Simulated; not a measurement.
# Bands by layer and vacuum level of the (001) face of LiPb (slab Li3Pb2), part 3 of 3

How far below the vacuum do the levels of the (001) face of LiPb (slab Li3Pb2) lie, and where along the normal do they sit? Spin–orbit coupling is left out of the bands unless a step names it.

DFT, LDA, plane-wave PAW, default files, scalar-relativistic.

So far, work function, upper face (eV): step 3 (relaxing the atoms) 3.02; step 4 (layer-resolved bands, DOS and potential) 3.03.

## Step 5: Core levels by total-energy differences

System of this step: Li3Pb2. The cell holds 20 atoms: 12 Li and 8 Pb. Cell: a = 7.084 Å, b = 7.084 Å, c = 23.084 Å, α = 90.0°, β = 90.0°, γ = 90.0°. It derives from LiPb. How the cell was made: not stoichiometric; both faces alike. Regions: L1, 4 atoms (4 Li); L2, 4 atoms (4 Pb); L3, 4 atoms (4 Li); rest, 8 atoms (4 Pb and 4 Li). Vacuum lies along c.

Core levels are what XPS measures. Each chosen atom gets a core hole in a self-consistent pass of its own, in a cell repeated 2×2×1 to part the hole from its images.

Input file input.yaml:

```yaml
crystal:
  lattice:
    - [7.0836855128, 0.0, 0.0]
    - [0.0, 7.0836855128, 0.0]
    - [0.0, 0.0, 23.0836855128]
  atoms:
    - { symbol: Li, position: [0.25, 0.25, 0.6310961839] }
    - { symbol: Li, position: [0.25, 0.75, 0.6310961839] }
    - { symbol: Li, position: [0.75, 0.25, 0.6310961839] }
    - { symbol: Li, position: [0.75, 0.75, 0.6310961839] }
    - { symbol: Pb, position: [0.5, 0.5, 0.5705999629] }
    - { symbol: Pb, position: [0.5, 1.0, 0.5705999629] }
    - { symbol: Pb, position: [1.0, 0.5, 0.5705999629] }
    - { symbol: Pb, position: [1.0, 1.0, 0.5705999629] }
    - { symbol: Li, position: [0.25, 0.25, 0.5] }
    - { symbol: Li, position: [0.25, 0.75, 0.5] }
    - { symbol: Li, position: [0.75, 0.25, 0.5] }
    - { symbol: Li, position: [0.75, 0.75, 0.5] }
    - { symbol: Pb, position: [0.5, 0.5, 0.4294000371] }
    - { symbol: Pb, position: [0.5, 1.0, 0.4294000371] }
    - { symbol: Pb, position: [1.0, 0.5, 0.4294000371] }
    - { symbol: Pb, position: [1.0, 1.0, 0.4294000371] }
    - { symbol: Li, position: [0.25, 0.25, 0.3689038161] }
    - { symbol: Li, position: [0.25, 0.75, 0.3689038161] }
    - { symbol: Li, position: [0.75, 0.25, 0.3689038161] }
    - { symbol: Li, position: [0.75, 0.75, 0.3689038161] }
kpoints:
  mp_grid: { grid: [6, 6, 1] }
scf:
  occupations: { method: fermi_dirac, width: 0.05 }
  n_extra_bands: 8
hamiltonian:
  xc: lda
  pseudopotentials: { kind: paw }
output:
  forces: true
  write_potential: true
  volumetric_format: []
  core_levels:
    shells: { Pb: "4f", Li: "1s" }
    counted_from: fermi_level
    add_spin: always
```

Run with:

```
$ dft run input.yaml --threads 2 --pin off --max-ram 4096MiB --backend cpu --events-out ev --progress --plain --runs-dir out
```

Numbers of over 12 decimals in the logs are rounded to 6 here.

The program printed:

```text
Error: pseudopotential record <dir> output.core_levels.shells: no 1s core hole can be made of this Li record: its frozen core holds no 1s shell, nor is that a full one between the 1s and the outermost: it holds none.
Fix: name a PAW record that freezes 1s for Li under hamiltonian.pseudopotentials.paw (`Li: <path>`).
```

The job ended after 0.13 s (2 threads of Arm Neoverse V2, shared host; peak memory 0.1 GiB).

The run ended with an error.

The program's message: “Error: pseudopotential record <dir> output.core_levels.shells: no 1s core hole can be made of this Li record: its frozen core holds no 1s shell, nor is that a full one between the 1s and the outermost …”

## Step 6: Density and potential on the grid

System of this step: Li3Pb2. The cell holds 5 atoms: 3 Li and 2 Pb. Its edges and angles: a = 3.542 Å, b = 3.542 Å, c = 23.084 Å, α = 90.0°, β = 90.0°, γ = 90.0°. It derives from LiPb. How the cell was made: not stoichiometric; both faces alike. Regions: L1, 1 atom (1 Li); L2, 1 atom (1 Pb); L3, 1 atom (1 Li); rest, 2 atoms (1 Pb and 1 Li). Vacuum lies along c.

The density, the localisation function and the potential are written on the grid, to look at the bonding.

Input file input.yaml:

```yaml
crystal:
  lattice:
    - [3.5418427564, 0.0, 0.0]
    - [0.0, 3.5418427564, 0.0]
    - [0.0, 0.0, 23.0836855128]
  atoms:
    - { symbol: Li, position: [0.5, 0.5, 0.6310961839] }
    - { symbol: Pb, position: [1.0, 1.0, 0.5705999629] }
    - { symbol: Li, position: [0.5, 0.5, 0.5] }
    - { symbol: Pb, position: [1.0, 1.0, 0.4294000371] }
    - { symbol: Li, position: [0.5, 0.5, 0.3689038161] }
kpoints:
  mp_grid: { grid: [10, 10, 1] }
scf:
  occupations: { method: fermi_dirac, width: 0.05 }
  n_extra_bands: 8
hamiltonian:
  xc: lda
  pseudopotentials: { kind: paw }
output:
  forces: true
  write_density: true
  write_potential: true
  elf: true
  volumetric_format: npy
```

The program printed:

```text
[...]
Crystal: 5 atoms, lattice volume = 289.577 Å³
Basis set: ecut = 420 eV, 5641 PW (Γ)
Bands: 27, of which v1, the nominal top of the filled ones, is band 19 counted from 1 (18 counted from 0)
Symmetry: 16 space group operations
[...]
k-points: 21 of 100
[...]
SCF iter   1: F=—  HF=-23810.535387 eV  |F-HF|=—  |Δ(HF+E_count)|=         —  Δρ=3.28e-3  dr2=3.52e-2  ethr=1.77e-3  ⟨swp⟩=9.9  Hψ=3555  notcnv=0  defer=6
[...]
SCF iter   7: F=-23810.517273 eV  HF=-23810.517273 eV  |F-HF|=2.72e-9  |Δ(HF+E_count)|=   2.48e-8  Δρ=1.38e-6  dr2=1.39e-8  ethr=2.70e-10  ⟨swp⟩=16.9  Hψ=4544  notcnv=0
SCF 1 converged in 7 iterations: F = -23810.517273 eV  dr2 = 1.39e-8
[...]
SCF converged after 7 iterations
Free energy (F): -23810.517273 eV
[...]
Internal energy: -23810.505565 eV  (E = F + TS)
E sigma→0 (E₀):  -23810.511419 eV
Entropy (-TS):   -0.011708 eV (-2.342 meV/atom)
Fermi energy:    0.698781 eV
[...]
--- Forces (eV/Å), atoms counted from 1 ---
  atom   1  Li     0.00000000     0.00000000     0.02871475
  atom   2  Pb     0.00000000     0.00000000     0.07324795
  atom   3  Li     0.00000000     0.00000000     0.00000000
  atom   4  Pb     0.00000000     0.00000000    -0.07324795
  atom   5  Li     0.00000000     0.00000000    -0.02871475
  max |Σ_I F_I| component: 6.31e-30 eV/Å
--- Band table (eV; the first three rows and the last of 21) ---
  k-point 0: bands = [... 15 lower, -2.5756, -0.4181, 1.4817, 2.6969, 2.6969, 2.7210, 3.6311, 3.9363, ... 4 higher]
  k-point 1: bands = [... 15 lower, -2.4887, -0.3167, 1.5814, 1.6901, 2.6541, 2.8392, 2.9540, 3.7491, ... 4 higher]
  k-point 2: bands = [... 15 lower, -2.2449, -0.0535, -0.0360, 0.9293, 1.9014, 3.1776, 3.2555, 4.0993, ... 4 higher]
  k-point 20: bands = [... 15 lower, -2.2220, -2.2220, -1.0378, -1.0378, 0.8920, 2.8394, 2.9681, 3.4796, ... 4 higher]
```

Run time: 4.5 s. Hardware: 2 threads; peak memory 0.51 GiB.

Valence density in the ca plane at fractional y = 0.500, with atoms of Li within 0.2 Å of it. It is the smooth field of the valence electrons, not physical close to the nuclei.

Values in e/Å³, 5 rows by 16 columns, each cell a mean:
```
0.0 0.0 0.0 0.0 0.0 0.0 0.0 0.1 0.1 0.1 0.1 0.1 0.1 0.1 0.0 0.0
0.0 0.0 0.0 0.0 0.0 0.0 0.0 0.7 0.1 0.1 0.7 0.1 0.1 0.7 0.0 0.0
0.0 0.0 0.0 0.0 0.0 0.0 0.1 3.9 0.1 0.1 3.9 0.1 0.1 3.9 0.1 0.0
0.0 0.0 0.0 0.0 0.0 0.0 0.0 0.2 0.1 0.1 0.2 0.1 0.1 0.2 0.0 0.0
0.0 0.0 0.0 0.0 0.0 0.0 0.0 0.1 0.1 0.1 0.1 0.1 0.1 0.1 0.0 0.0
```
Columns run along c (16.0 Å, from fractional 0.05 to 0.75 of the cell), rows up along a (3.5 Å). Atoms in or near the plane, at fractional coordinates: Li at (0.63, 0.50), Li at (0.50, 0.50), Li at (0.37, 0.50).

ELF in the ca plane at fractional y = 0.500, with atoms of Li within 0.2 Å of it. It is the smooth field of the valence electrons, not physical close to the nuclei.

Values in units of 1e-1, 5 rows by 16 columns, each cell a mean:
```
0.0 0.0 0.0 0.1 0.4 1.7 2.7 2.6 3.1 2.7 1.5 2.7 3.1 2.6 2.7 1.7
0.0 0.0 0.0 0.0 0.3 1.0 0.6 2.9 2.0 1.8 2.6 1.8 2.0 2.9 0.6 1.0
0.0 0.0 0.0 0.0 0.3 0.7 1.2 8.6 1.2 1.4 8.4 1.4 1.2 8.6 1.2 0.7
0.0 0.0 0.0 0.0 0.4 1.2 0.9 1.3 2.4 2.2 1.0 2.2 2.4 1.3 0.9 1.2
0.0 0.0 0.0 0.1 0.4 1.8 3.1 3.2 3.1 2.7 1.8 2.7 3.1 3.2 3.1 1.8
```
Columns run along c (16.0 Å, from fractional 0.05 to 0.75 of the cell), rows up along a (3.5 Å). Atoms in or near the plane, at fractional coordinates: Li at (0.63, 0.50), Li at (0.50, 0.50), Li at (0.37, 0.50).

Electrostatic potential energy in the ca plane at fractional y = 0.500, with atoms of Li within 0.2 Å of it. With pseudopotentials it is smooth inside the atoms' cores, unlike the true potential.

Values in eV, 5 rows by 16 columns, each cell a mean:
```
  4   4   4   4   4   3   3   2   2   3   2   3   2   2   3   3
  4   4   4   4   4   3  -1 -12   1   0 -12   0   1 -12  -1   3
  4   4   4   4   4   3  -5 -25  -2  -2 -25  -2  -2 -25  -5   3
  4   4   4   4   4   3   0  -6   1   1  -5   1   1  -6   0   3
  4   4   4   4   4   4   3   2   2   3   3   3   2   2   3   4
```
Columns run along c (16.0 Å, from fractional 0.05 to 0.75 of the cell; values clipped at the 3rd and 97th percentile), rows up along a (3.5 Å). Atoms in or near the plane, at fractional coordinates: Li at (0.63, 0.50), Li at (0.50, 0.50), Li at (0.37, 0.50).

## Step 7: Constant-energy maps

Analysers record intensity over the zone at fixed energy, so the same weights are taken on a square grid of wave vectors.

input.yaml, the sections that differ from step 6:

```yaml
output:
  forces: true
  write_potential: true
  volumetric_format: []
  eigenstates:
    kpoints:
      - [0.379928, 0.379928, 0.0]
      - [0.4419352, 0.379928, 0.0]
      - [-0.4960576, 0.379928, 0.0]
      - [-0.4340504, 0.379928, 0.0]
      - [-0.3720432, 0.379928, 0.0]
      - [-0.310036, 0.379928, 0.0]
      # [... 58 more points ...]
      - [0.0, -0.0620072, 0.0]
      - [0.0, 0.0, 0.0]
    e_range: [-3.0, 1.5]
    unfold:
      supercell_matrix: [[1, 0, 0], [0, 1, 0], [0, 0, 1]]
      layers:
        axis: 3
        edges: [0.173283, 0.442462, 0.461641, 0.538359, 0.557538, 0.826717]
# crystal, kpoints, scf, hamiltonian: as in step 6
```

The program printed:

```text
[...]
Crystal: 5 atoms, lattice volume = 289.577 Å³
Basis set: ecut = 420 eV, 5641 PW (Γ)
Bands: 27, of which v1, the nominal top of the filled ones, is band 19 counted from 1 (18 counted from 0)
Symmetry: 16 space group operations
[...]
k-points: 21 of 100
[...]
SCF iter   1: F=—  HF=-23810.535387 eV  |F-HF|=—  |Δ(HF+E_count)|=         —  Δρ=3.28e-3  dr2=3.52e-2  ethr=1.77e-3  ⟨swp⟩=9.9  Hψ=3555  notcnv=0  defer=6
[...]
SCF iter   7: F=-23810.517273 eV  HF=-23810.517273 eV  |F-HF|=2.72e-9  |Δ(HF+E_count)|=   2.48e-8  Δρ=1.38e-6  dr2=1.39e-8  ethr=2.70e-10  ⟨swp⟩=16.9  Hψ=4544  notcnv=0
SCF 1 converged in 7 iterations: F = -23810.517273 eV  dr2 = 1.39e-8
[...]
SCF converged after 7 iterations
Free energy (F): -23810.517273 eV
[...]
Internal energy: -23810.505565 eV  (E = F + TS)
E sigma→0 (E₀):  -23810.511419 eV
Entropy (-TS):   -0.011708 eV (-2.342 meV/atom)
Fermi energy:    0.698781 eV
[...]
--- Forces (eV/Å), atoms counted from 1 ---
  atom   1  Li     0.00000000     0.00000000     0.02871475
  atom   2  Pb     0.00000000     0.00000000     0.07324795
  atom   3  Li     0.00000000     0.00000000     0.00000000
  atom   4  Pb     0.00000000     0.00000000    -0.07324795
  atom   5  Li     0.00000000     0.00000000    -0.02871475
  max |Σ_I F_I| component: 6.31e-30 eV/Å
--- Band table (eV; the first three rows and the last of 21) ---
  k-point 0: bands = [... 15 lower, -2.5756, -0.4181, 1.4817, 2.6969, 2.6969, 2.7210, 3.6311, 3.9363, ... 4 higher]
  k-point 1: bands = [... 15 lower, -2.4887, -0.3167, 1.5814, 1.6901, 2.6541, 2.8392, 2.9540, 3.7491, ... 4 higher]
  k-point 2: bands = [... 15 lower, -2.2449, -0.0535, -0.0360, 0.9293, 1.9014, 3.1776, 3.2555, 4.0993, ... 4 higher]
  k-point 20: bands = [... 15 lower, -2.2220, -2.2220, -1.0378, -1.0378, 0.8920, 2.8394, 2.9681, 3.4796, ... 4 higher]
```

Run time: 14 s. Hardware: 2 threads; peak memory 0.56 GiB; 27 s of CPU time.

A(k, E = +0.00 eV), top over kx and ky. Zero: Fermi level; centre [0, 0, 0]; axes [1, 0, 0], [0, 1, 0].

Ten even steps from '_' (0.03 eV⁻¹) to '@' (1.55 eV⁻¹):
```
__________....______..______....__________
__::::..__--::______________::--__..::::__
__::..--__==::______________::==__--..::__
__..--..__--..______________..--__..--..__
__________....____......____....__________
..--==--..__..::==--::--==::..__..--==--..
..::::......@@**::......::**@@......::::..
__________::**++..........++**::__________
__________==::..__________..::==__________
________..--....__________....--..________
..______..::....__________....::..______..
________..--....__________....--..________
__________==::..__________..::==__________
__________::**++..........++**::__________
..::::......@@**::......::**@@......::::..
..--==--..__..::==--::--==::..__..--==--..
__________....____......____....__________
__..--..__--..______________..--__..--..__
__::..--__==::______________::==__--..::__
__::::..__--::______________::--__..::::__
__________....______..______....__________
```
Columns: kx (Å⁻¹) from -1.1 to 1.1; rows upwards: ky (Å⁻¹) from -1.1 to 1.1.

A(k, E = -0.50 eV), top over kx and ky. Zero: Fermi level; centre [0, 0, 0]; axes [1, 0, 0], [0, 1, 0].

Ten even steps from '0' (0.021 eV⁻¹) to '9' (0.808 eV⁻¹):
```
265625400000004526562
611172100000001271116
510172100000001271015
611262100000001262116
277626400000004626772
522268511111115862225
411145469888964541114
000001699989996100000
000001992111299100000
000001891000198100000
000001881000188100000
000001891000198100000
000001992111299100000
000001699989996100000
411145469888964541114
522268511111115862225
277626400000004626772
611262100000001262116
510172100000001271015
611172100000001271116
265625400000004526562
```
Columns: kx (Å⁻¹) from -1.1 to 1.1; rows upwards: ky (Å⁻¹) from -1.1 to 1.1.

Levels are drawn here with a half width of 0.2 eV, so heights of A(k,E) don't compare between steps with other widths.

In the map at +0.00 eV the intensity peaks 0.62 Å⁻¹ from the map's centre (the map runs past the first zone), and 17 % of the points pass 30 % of that peak; the grid step of 0.11 Å⁻¹ is coarse against sharp contours.

## Step 8: Results

- work function: 3.03 eV
- states held at the top: 2.37 eV at X (47 % on each face)

The Fermi level of the (001) face of LiPb (slab Li3Pb2) lies 3.03 eV below the vacuum. 1 level of weight over 0.3 between −3.0 and 2.9 eV at the labelled points keeps to the outer layers (over 36 % in the top region, under 6 % in the middle), as surface states do (in so thin a slab a quantum-well level with a node in the middle can look the same); it lies at 2.37 eV (X), an empty state that only inverse or two-photon photoemission would see. At 21.2 eV the valence spectrum has its highest listed peaks within 10.8 eV at 1.2 eV (Pb 6p), 2.3 eV (Pb 6p) and 9.1 eV (Pb 6s). At 1486.7 eV the valence spectrum has its highest listed peaks within 13 eV at 1.2 eV (Pb 6p), 2.3 eV (Pb 6p), 8.2 eV (Pb 6s) and 9.1 eV (Pb 6s), and the deeper Pb 5d line at 16.7 eV is higher still (without the spin–orbit splitting that a measurement shows). The shell named is the one with most of the intensity, cross sections included, not always the one with most states there. Semilocal functionals put filled localised shells such as Pb 5d too near the top of the filled states. Small or evenly spaced maxima in the DOS and spectra can be ripples of the k-mesh or the slab's few quantum-well levels. Spin–orbit coupling is left out, which matters for the heavy atoms here. The slab's own atoms span 6.1 Å, so bulk bands appear as a few quantum-well levels, and states of the two faces can mix.

[Logs are printed without paths, hosts, clocks, repeated set-up lines and the standing remarks that a program may print on its own settings, such as how far it seeks lower states.]

[Hosts, paths, dates, database ids (printed as entryN), source tags and the programs' standing remarks are cut or masked in the printed files.]

[Maps of the electrostatic potential energy from the program leave out the sawtooth potential of an applied field or a dipole correction, so their vacuum need not be flat; work functions include it.]
